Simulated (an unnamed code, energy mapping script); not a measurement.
**NaVS2: exchange couplings from total energies**

How strongly do the moments of NaVS2 couple under PBE+U (3.2 eV)? The plan is to run several orders and fit a Heisenberg model.

Program: the unnamed code. Level of theory: PBE with U = 3.2 eV on V d, ortho-atomic projectors; plane waves, U on orthogonalised atomic orbitals unless named otherwise, collinear spin, no spin–orbit coupling. Results are calculated unless marked as measured.

## (1) The structure

Symmetry: R-3m, No. 166, trigonal system. The conventional cell has a = 3.599 Å, b = 3.599 Å, c = 19.383 Å, α = 90.00°, β = 90.00°, γ = 120.00°. Nearest to Na lie 6 S at 2.81 Å. Nearest to V lie 6 S at 2.47 Å. Nearest to S lie 3 V at 2.47 Å and 3 Na at 2.81 Å. Farther neighbours and most contacts between anions are not listed.

The cell comes from a database of computed structures, and need not be the one that the compound takes in experiment.

The U corrects the self-interaction that lets semilocal functionals spread d and f electrons too far. Its value here is typed, not computed.

## (2) Probe run

One run in the crystal's own cell, under PBE with U = 2.88 eV on V d, ortho-atomic projectors, shows which elements keep a moment. Transition or f elements with 0.3 μB or more enter the spin model; moments induced on other atoms do not.

The input, input.yaml:

```yaml
crystal:
  lattice:
    - [1.79930101, 1.038826923, 6.461054698]
    - [-1.79930101, 1.038826923, 6.461054698]
    - [0.0, -2.077653845, 6.461054698]
  atoms:
    - { symbol: Na, position: [0.5, 0.5, 0.5] }
    - { symbol: V, position: [0.0, 0.0, 0.0], spin: 2.0 }
    - { symbol: S, position: [0.26437887, 0.26437887, 0.26437887] }
    - { symbol: S, position: [0.73562113, 0.73562113, 0.73562113] }
magnetization:
  spin_polarized: true
kpoints:
  mp_grid: { grid: [8, 8, 8] }
hamiltonian:
  xc: pbe
  hubbard:
    sites: [{ species: V, l: d, u_eff: 2.88 }]
    projectors: ortho-atomic
scf:
  occupations: { method: fermi_dirac, width: 0.05 }
output:
  eigenvalues: true
```

The run is started by

```
dft run input.yaml --threads 4 --pin off --max-ram 8192MiB --backend cpu --events-out ev --progress --plain --runs-dir out
```

Numbers of over 12 decimals in the logs are rounded to 6 here.

The program printed:

```text
basis.fft_grid_basis auto: the FFT boxes are laid along the combinations [[1, 0, -1], [0, 1, -1], [0, 0, 1]] of the cell's own vectors, 3.599, 3.599 and 6.787 Å long. The dense box has 25×25×48 points. Along the cell's own vectors, as sized, it would have 48×48×48, 3.69 times as many. Of the 12 symmetry operations that the crystal satisfies within crystal.symmetry.tolerance (time reversal apart; of a slab, those that [...]
Engine: dft, aarch64-unknown-linux-gnu
Pseudopotentials: kind: paw
Pseudopotential: Na, paw, valence charge 9, recommended cutoff 420 eV (normal), Na.paw
Pseudopotential: V, paw, valence charge 13, recommended cutoff 420 eV (normal), V.paw
Pseudopotential: S, paw, valence charge 6, recommended cutoff 420 eV (normal), S.paw
Functional definition: PBE
  parameter kappa = 0.804
  parameter beta = 0.066725
  exchange = pbe_x(kappa = kappa, mu = beta*pi^2/3)
  correlation = pbe_c(beta = beta)
Crystal: 4 atoms, lattice volume = 72.461 Å³
Basis set: ecut = 420 eV, 1407 PW (Γ), FFT grids on a1−a3, a2−a3, a3
Bands: 22, of which v1, the nominal top of the filled ones, is band 17 counted from 1 (16 counted from 0)
Symmetry: 12 space group operations
Space group: R-3m (ITA 166), of the structure as read, at distance tolerance 4.2e-5 Å
Magnetic group: BNS 166.97 (UNI 1327), of the structure as read, at distance tolerance 4.2e-5 Å
k-points: 65 of 512
Non-local potential: Na, projectors of the file, l = 0: 3, l = 1: 2, l = 2: 1
Non-local potential: V, projectors of the file, l = 0: 3, l = 1: 2, l = 2: 3, l = 3: 1
Non-local potential: S, projectors of the file, l = 0: 2, l = 1: 2, l = 2: 2
PAW form: soft (Blöchl's): semilocal exchange-correlation on the pseudo side does not see the compensation charge
PAW one-centre angular grid: Na, 110 points (default); XC on 64 Gauss nodes
PAW one-centre angular grid: V, 590 points (default); XC on 64 Gauss nodes
PAW one-centre angular grid: S, 110 points (default); XC on 64 Gauss nodes
Initial density: superposition of atomic densities (chi_scale 0.1, normalization cell, long waves kept (reshape's long-wave potential 0.16 eV rms))
Starting moments: Σ|m| = 2 μB on 1 of 4 sites
Initial wavefunctions: pseudopotential atomic-orbital guess
Functional: x = pbe(κ = 0.804, μ = 0.219515), c = pbe(β = 0.066725)
SCF iter   1: F=—  HF=-6204.756892 eV  |F-HF|=—  |Δ(HF+E_count)|=         —  Δρ=2.69e-2 (↑2.69e-2 ↓2.66e-2)  dr2=2.09e0  dr2_m=1.06e-1  M=2.000 μB ∫|m|=2.410 μB  β_m=1.00  ethr=3.10e-3  ⟨swp⟩=5.3  Hψ=11790  notcnv=0
preconditioner: auto → Kerker (q_TF=auto, 2.405 Å⁻¹)  [metal: Δε(μ)=0.019 eV  Ē_g=7.823 eV  σ=0.050 eV  W_gap=0.09  n_scr=22 (ndim 8)  ℏωp=18.5 eV  f_vac=0.000  D(μ)=5.58/eV (n_scr^D=60)]
[...]
SCF iter  22: F=—  HF=-6205.146954 eV  |F-HF|=—  |Δ(HF+E_count)|=   6.89e-8  Δρ=7.09e-6 (↑7.09e-6 ↓6.62e-6)  dr2=2.62e-7  dr2_m=8.04e-10  M=2.000 μB ∫|m|=2.274 μB  β_m=0.90  ethr=2.99e-9  ⟨swp⟩=2.0  Hψ=4827  notcnv=0  defer=65
SCF iter  23: F=-6205.146954 eV  HF=-6205.146954 eV  |F-HF|=6.33e-8  |Δ(HF+E_count)|=   6.97e-8  Δρ=4.49e-6 (↑4.49e-6 ↓3.56e-6)  dr2=8.49e-8  dr2_m=6.65e-10  M=2.000 μB ∫|m|=2.274 μB  ethr=2.94e-10  ⟨swp⟩=3.8  Hψ=9036  notcnv=0
SCF 1 converged in 23 iterations: F = -6205.146954 eV  dr2 = 8.49e-8
[...]
Symmetry: 4 space group operations
k-points: 150 of 512
[...]
Starting moments: Σ|m| = 2 μB on 1 of 4 sites; this step starts from the density that it was given
[...]
spin=Collinear: Resta preconditioning applied to the charge; magnetization (m = ρ↑ − ρ↓) channel mixes plain (no charge-response kernel on spin).
[...]
an SCF along what the orbitals of the run's state read of its open shells (or to have them read: on a GPU, or by another smearing), with 8 of the crystal's symmetry operations given up (150 k-points in place of 65), reached no lower state that the run goes on to. This is no proof of a minimum
SCF converged after 23 iterations
Magnetization: 2.0000 μB (18.0000 up, 16.0000 down)
Absolute magnetization: 2.2737 μB (∫|ρ↑−ρ↓|, with the PAW one-centre terms)
Spin contamination: 0.0353 ħ² per cell (⟨S²⟩ above its minimum at these occupations)
Per-site moments (μB) at R_I (Å): [(-0.00290132, 1.159688), (1.812759, 1.019053), (-0.049334, 1.019053), (-0.049334, 1.019053)]
Free energy (F): -6205.146954 eV
Harris-Foulkes:  -6205.146954 eV  (|F-HF|=6.33e-8)
Internal energy: -6205.146953 eV  (E = F + TS)
E sigma→0 (E₀):  -6205.146954 eV
Entropy (-TS):   -0.000000 eV (-0.000 meV/atom)
Fermi energy:    7.771686 eV
--- Per-component energies (eV) ---
  E_band       = -431.732956
  E_kinetic    = 670.854755
  E_local      = -2903.016132  (includes V_loc(G=0)·N_el)
  E_nonlocal   = 127.916876
  E_hartree    = 1156.657983
  E_xc         = -364.698341
  E_vxc        = -391.601773  (∫ρ·V_xc dr)
  E_hubbard    = 1.665026  (on-site DFT+U / exact-exchange correction)
  E_vhub       = -1.733438  (the Hubbard potential's part of the band-sum identity)
  E_paw        = -2577.113953  (= ΣΔE_a)
  E_vpaw       = -247.480247  (= ΣTr[D̂ρ^β])
  E_aug_tail   = 0.000267  (compensation charges beyond the density's cutoff)
  E_ewald      = -2317.413435
  E_smearing   = -0.000000  (= −TS)
  E_closure    = -0.000000  (closes the sum)
  Σ components = -6205.146954   (vs F -6205.146954, Δ=0.00e0)
--- Band table (eV; the first three rows and the last of 130) ---
  k-point 0 ↑: bands = [... 13 lower, 5.3927, 5.3927, 6.6150, 7.0851, 7.0851, 8.4696, 10.2971, 10.2971, ... 1 higher]
  k-point 1 ↑: bands = [... 13 lower, 5.1192, 5.1864, 6.5300, 6.7355, 7.1282, 8.5768, 9.7859, 10.1698, ... 1 higher]
  k-point 2 ↑: bands = [... 13 lower, 4.7122, 4.9245, 5.9851, 6.4850, 7.0293, 8.7043, 9.5317, 10.0077, ... 1 higher]
  k-point 64 ↓: bands = [... 13 lower, 5.1431, 6.9706, 6.9706, 9.7675, 9.9941, 9.9941, 11.4872, 11.4872, ... 1 higher]
Occupation matrices written to <dir>
```

Run time: 56 s. Hardware: 4 threads of Arm Neoverse N1, shared host; peak memory 1.3 GiB; 3.6 min of CPU time.

Reading the cycles: dr2 is the Hartree energy of the density residual (eV), the measure of convergence; HF is the Harris–Foulkes estimate of the energy, which meets the free energy F at convergence.

Spin moment in the sphere by atom:

| atom | spin moment in the sphere (μB) |
| --- | --- |
| Na1 | 0.00 |
| V2 | 1.81 |
| S3 | -0.05 |
| S4 | -0.05 |

The run ends ferromagnetic; V carries the moments.

## (3) One set of occupation matrices for all orders

A corrected shell can settle in several orbital fillings. One parallel run, with an occupation width a fifth wider than the orders use, therefore is to supply the occupation matrices. All orders start from them.

input.yaml: that of step 2 with these lines changed.

```diff
@@ -17,6 +17,6 @@
   hubbard:
-    sites: [{ species: V, l: d, u_eff: 2.88 }]
+    sites: [{ species: V, l: d, u_eff: 3.2 }]
     projectors: ortho-atomic
 scf:
-  occupations: { method: fermi_dirac, width: 0.05 }
+  occupations: { method: fermi_dirac, width: 0.06 }
 output:
```

The program printed:

```text
[...]
Crystal: 4 atoms, lattice volume = 72.461 Å³
Basis set: ecut = 420 eV, 1407 PW (Γ), FFT grids on a1−a3, a2−a3, a3
Bands: 22, of which v1, the nominal top of the filled ones, is band 17 counted from 1 (16 counted from 0)
Symmetry: 12 space group operations
[...]
k-points: 65 of 512
[...]
Starting moments: Σ|m| = 2 μB on 1 of 4 sites
[...]
SCF iter   1: F=—  HF=-6204.485122 eV  |F-HF|=—  |Δ(HF+E_count)|=         —  Δρ=2.69e-2 (↑2.69e-2 ↓2.69e-2)  dr2=2.16e0  dr2_m=1.07e-1  M=2.000 μB ∫|m|=2.435 μB  β_m=1.00  ethr=3.10e-3  ⟨swp⟩=5.3  Hψ=11781  notcnv=0
[...]
SCF iter  23: F=-6204.963323 eV  HF=-6204.963324 eV  |F-HF|=5.54e-8  |Δ(HF+E_count)|=   9.10e-8  Δρ=3.96e-6 (↑3.96e-6 ↓2.75e-6)  dr2=6.72e-8  dr2_m=9.01e-10  M=2.000 μB ∫|m|=2.292 μB  ethr=2.94e-10  ⟨swp⟩=4.6  Hψ=7925  notcnv=0
SCF 1 converged in 23 iterations: F = -6204.963323 eV  dr2 = 6.72e-8
[...]
Symmetry: 4 space group operations
k-points: 150 of 512
[...]
SCF converged after 23 iterations
Magnetization: 2.0000 μB (18.0000 up, 16.0000 down)
Absolute magnetization: 2.2919 μB (∫|ρ↑−ρ↓|, with the PAW one-centre terms)
[...]
Per-site moments (μB) at R_I (Å): [(-0.00317837, 1.159688), (1.823772, 1.019053), (-0.052874, 1.019053), (-0.052874, 1.019053)]
Free energy (F): -6204.963323 eV
[...]
Internal energy: -6204.963322 eV  (E = F + TS)
E sigma→0 (E₀):  -6204.963323 eV
Entropy (-TS):   -0.000002 eV (-0.000 meV/atom)
Fermi energy:    7.807151 eV
[...]
--- Band table (eV; the first three rows and the last of 130) ---
  k-point 0 ↑: bands = [... 13 lower, 5.2572, 5.2572, 6.6251, 7.0933, 7.0933, 8.5633, 10.2964, 10.2964, ... 1 higher]
  k-point 1 ↑: bands = [... 13 lower, 5.0154, 5.0622, 6.5082, 6.7443, 7.1155, 8.6671, 9.7844, 10.1697, ... 1 higher]
  k-point 2 ↑: bands = [... 13 lower, 4.6803, 4.8140, 5.9002, 6.4807, 6.9825, 8.7927, 9.5287, 10.0074, ... 1 higher]
  k-point 64 ↓: bands = [... 13 lower, 5.1693, 6.9745, 6.9745, 9.8565, 10.0887, 10.0887, 11.5432, 11.5432, ... 1 higher]
Occupation matrices written to <dir>
```

Run time: 58 s. Hardware: 4 threads; peak memory 1.3 GiB.

This step gave:

* final state: ferromagnetic
* electrons in the corrected shells: 3.502 e
* largest moment: 1.824 μB

## (4) Order 1: parallel, cell A of 8 atoms

The parallel order is the zero of energy for this cell and mesh.

The input, input.yaml:

```yaml
crystal:
  lattice:
    - [-1.79930101, 3.116480768, 0.0]
    - [-5.39790303, -3.116480768, 0.0]
    - [1.79930101, 1.038826923, 6.461054698]
  atoms:
    - { symbol: Na, position: [0.5, 0.0, 0.5] }
    - { symbol: Na, position: [0.0, 0.5, 0.5] }
    - { symbol: V, position: [0.5, 0.5, 0.0], spin: 2.0 }
    - { symbol: V, position: [0.0, 0.0, 0.0], spin: 2.0 }
    - { symbol: S, position: [0.5, 0.76437887, 0.79313661] }
    - { symbol: S, position: [0.0, 0.26437887, 0.79313661] }
    - { symbol: S, position: [0.5, 0.23562113, 0.20686339] }
    - { symbol: S, position: [0.0, 0.73562113, 0.20686339] }
magnetization:
  spin_polarized: true
kpoints:
  mp_grid: { grid: [7, 5, 4] }
hamiltonian:
  xc: pbe
  hubbard:
    sites:
      - { species: V, l: d, u_eff: 3.2 }
      - { site: 2, l: d, u_eff: 3.2, starting_ns: [{ spin: up, occupation_matrix: v2_major }, { spin: down, occupation_matrix: v2_minor }] }
      - { site: 3, l: d, u_eff: 3.2, starting_ns: [{ spin: up, occupation_matrix: v2_major }, { spin: down, occupation_matrix: v2_minor }] }
    projectors: ortho-atomic
    occupation_matrices:
      v2_major:
        matrix:
          - [0.105, 0.0, 0.0, 0.0, 0.0]
          - [0.0, 0.65, 0.0, 0.0, 0.306]
          - [0.0, 0.0, 0.65, 0.306, 0.0]
          - [0.0, 0.0, 0.306, 0.704, 0.0]
          - [0.0, 0.306, 0.0, 0.0, 0.704]
      v2_minor:
        matrix:
          - [0.067, 0.0, 0.0, 0.0, 0.0]
          - [0.0, 0.188, 0.0, 0.0, -0.095]
          - [0.0, 0.0, 0.188, -0.095, 0.0]
          - [0.0, 0.0, -0.095, 0.123, 0.0]
          - [0.0, -0.095, 0.0, 0.0, 0.123]
scf:
  occupations: { method: fermi_dirac, width: 0.05 }
output:
  eigenvalues: true
  write_density: true
  write_potential: true
  elf: true
  volumetric_format: npy
```

The program printed:

```text
[...]
Crystal: 8 atoms, lattice volume = 144.921 Å³
Basis set: ecut = 420 eV, 2823 PW (Γ)
Bands: 44, of which v1, the nominal top of the filled ones, is band 34 counted from 1 (33 counted from 0)
Symmetry: 8 space group operations
[...]
k-points: 44 of 140
[...]
Starting moments: Σ|m| = 4 μB on 2 of 8 sites
[...]
SCF iter   1: F=—  HF=-12410.406330 eV  |F-HF|=—  |Δ(HF+E_count)|=         —  Δρ=4.23e-2 (↑4.23e-2 ↓2.66e-2)  dr2=4.70e0  dr2_m=5.62e-1  M=4.000 μB ∫|m|=4.432 μB  β_m=1.00  ethr=3.10e-3  ⟨swp⟩=6.5  Hψ=13654  notcnv=0
[...]
SCF iter   5: F=—  HF=-12409.882785 eV  |F-HF|=—  |Δ(HF+E_count)|=   3.28e-2  Δρ=1.20e-3 (↑1.15e-3 ↓1.20e-3)  dr2=6.07e-3  dr2_m=2.17e-4  M=4.000 μB ∫|m|=4.660 μB  β_m=0.30  ethr=6.46e-5  ⟨swp⟩=2.1  Hψ=7069  notcnv=0  defer=348
[...]
spin-set hold released at iteration 5 (site moments contracting): the magnetisation degrees of freedom join the quasi-Newton model from the next iteration; the mixer history was flushed
SCF iter   6: F=—  HF=-12409.903577 eV  |F-HF|=—  |Δ(HF+E_count)|=   2.08e-2  Δρ=9.49e-4 (↑9.49e-4 ↓8.91e-4)  dr2=2.83e-3  dr2_m=2.42e-4  M=4.000 μB ∫|m|=4.648 μB  β_m=0.65  ethr=8.92e-6  ⟨swp⟩=1.9  Hψ=3960  notcnv=0  defer=348
[...]
SCF iter  12: F=-12409.926572 eV  HF=-12409.926572 eV  |F-HF|=2.24e-9  |Δ(HF+E_count)|=   9.31e-8  Δρ=1.85e-6 (↑1.85e-6 ↓6.72e-7)  dr2=9.43e-9  dr2_m=1.09e-9  M=4.000 μB ∫|m|=4.585 μB  ethr=1.10e-10  ⟨swp⟩=1.0  Hψ=10040  notcnv=0
SCF 1 converged in 12 iterations: F = -12409.926572 eV  dr2 = 9.43e-9
[...]
SCF converged after 12 iterations
Magnetization: 4.0000 μB (36.0000 up, 32.0000 down)
Absolute magnetization: 4.5843 μB (∫|ρ↑−ρ↓|, with the PAW one-centre terms)
[...]
Per-site moments (μB) at R_I (Å): [(-0.00318048, 1.159688), (-0.00318048, 1.159688), (1.823793, 1.019053), (1.823793, 1.019053), (-0.052871, 1.019053), (-0.052871, 1.019053), (-0.052871, 1.019053), (-0.052871, 1.019053)]
Free energy (F): -12409.926572 eV
[...]
Internal energy: -12409.926571 eV  (E = F + TS)
E sigma→0 (E₀):  -12409.926572 eV
Entropy (-TS):   -0.000000 eV (-0.000 meV/atom)
Fermi energy:    7.808905 eV
[...]
--- Specified on-site occupations, and those of the state reported ---
  electrons in the specified blocks: 7.0040 specified, 7.0043 found
  site 3 (l=d) ↓: largest change of an orbital's occupation 0.0006; electrons 0.6890 specified, 0.6893 found; spectral distance 0.0009
[...]
site 2 (l=d) ↑: largest change of an orbital's occupation 0.0006; electrons 2.8130 specified, 2.8129 found; spectral distance 0.0008
[...]
--- Band table (eV; the first three rows and the last of 88) ---
  k-point 0 ↑: bands = [... 30 lower, 5.5470, 5.7155, 6.2999, 6.6251, 7.0932, 7.0933, 8.5632, 8.5956, ... 6 higher]
  k-point 1 ↑: bands = [... 30 lower, 5.5733, 5.8177, 5.8868, 6.2951, 7.0520, 7.0521, 8.6108, 8.7194, ... 6 higher]
  k-point 2 ↑: bands = [... 30 lower, 5.2722, 5.5998, 5.8725, 6.2898, 7.0112, 7.0113, 8.6236, 8.7937, ... 6 higher]
  k-point 43 ↓: bands = [... 30 lower, 5.5760, 5.6964, 9.3330, 9.3336, 10.7103, 10.7432, 10.7847, 10.8220, ... 6 higher]
Occupation matrices written to <dir>
```

Elapsed: 24 s, on 4 threads; peak memory 0.82 GiB; 91 s of CPU time.

Spin moment in the sphere by atom:

| atom | spin moment in the sphere (μB) |
| --- | --- |
| Na1 | 0.00 |
| Na2 | 0.00 |
| V3 | 1.82 |
| V4 | 1.82 |
| S5 | -0.05 |
| S6 | -0.05 |
| S7 | -0.05 |
| S8 | -0.05 |

The run ends ferromagnetic.

Spin density in the bc plane at fractional x = 0.000, with atoms of Na and V and S within 0.2 Å of it.

Ten even steps from '0' (0.0 e/Å³) to '9' (2.2 e/Å³), each cell a mean:
```
51000000000000146
00000000000000010
00000000000000000
00000000000000000
00000000000000000
00000000000000000
00000000000000000
00000000000000000
00000000000000000
00000000000000000
00000000000000000
00000000000000000
00000000000000000
00000000000000000
00000000000000000
00000000000000000
23200000000000001
95100000000000016
```
Columns run along b (6.2 Å), rows up along c (6.8 Å). Atoms in or near the plane, at fractional coordinates: Na at (0.50, 0.50), V at (0.00, 0.00), S at (0.26, 0.79), S at (0.74, 0.21).

ELF in the bc plane at fractional x = 0.000, with atoms of Na and V and S within 0.2 Å of it. It is the smooth field of the valence electrons, not physical close to the nuclei.

Ten even steps from '_' (0.01) to '@' (0.89), each cell a mean:
```
%%++..==##%%##**::..........::##%%
==::++@@%%%%@@%%==..______..::++++
..==@@%%==--%%%%++..______....____
--%%@@**__::%%%%==________....____
++%%@@##==##@@##::______________..
++%%@@@@@@@@%%==________________..
==##@@@@@@%%--__::--..____________
..++####**--__--****++..__________
__..::::..__::**--==**..____..____
____________--**==**--__::++++==..
..__________..++++--__--##@@@@%%++
::__________________==%%@@@@@@@@##
::________________--%%@@%%%%@@@@##
..____....______..**%%##::::%%@@##
______....______::##%%++..==@@@@==
::::::....______::##@@##**%%@@++..
##%%++..________::++%%%%%%%%++::**
##%%==..::----::..::++**++--..++%%
```
Columns run along b (6.2 Å), rows up along c (6.8 Å). Atoms in or near the plane, at fractional coordinates: Na at (0.50, 0.50), V at (0.00, 0.00), S at (0.26, 0.79), S at (0.74, 0.21).

[end of part 1 of 3]

[Logs and program files are shortened in this print: banners, set-up blocks, solver, clock and traceback lines can be left out without a mark of their own.]

[Logs are printed without paths, hosts, clocks, repeated set-up lines and the standing remarks that a program may print on its own settings, such as how far it seeks lower states.]

[Hosts, paths, dates, database ids (printed as entryN), source tags and the programs' standing remarks are cut or masked in the printed files.]

[Where a cell is said to come from a database of computed structures, the database is the Materials Project.]
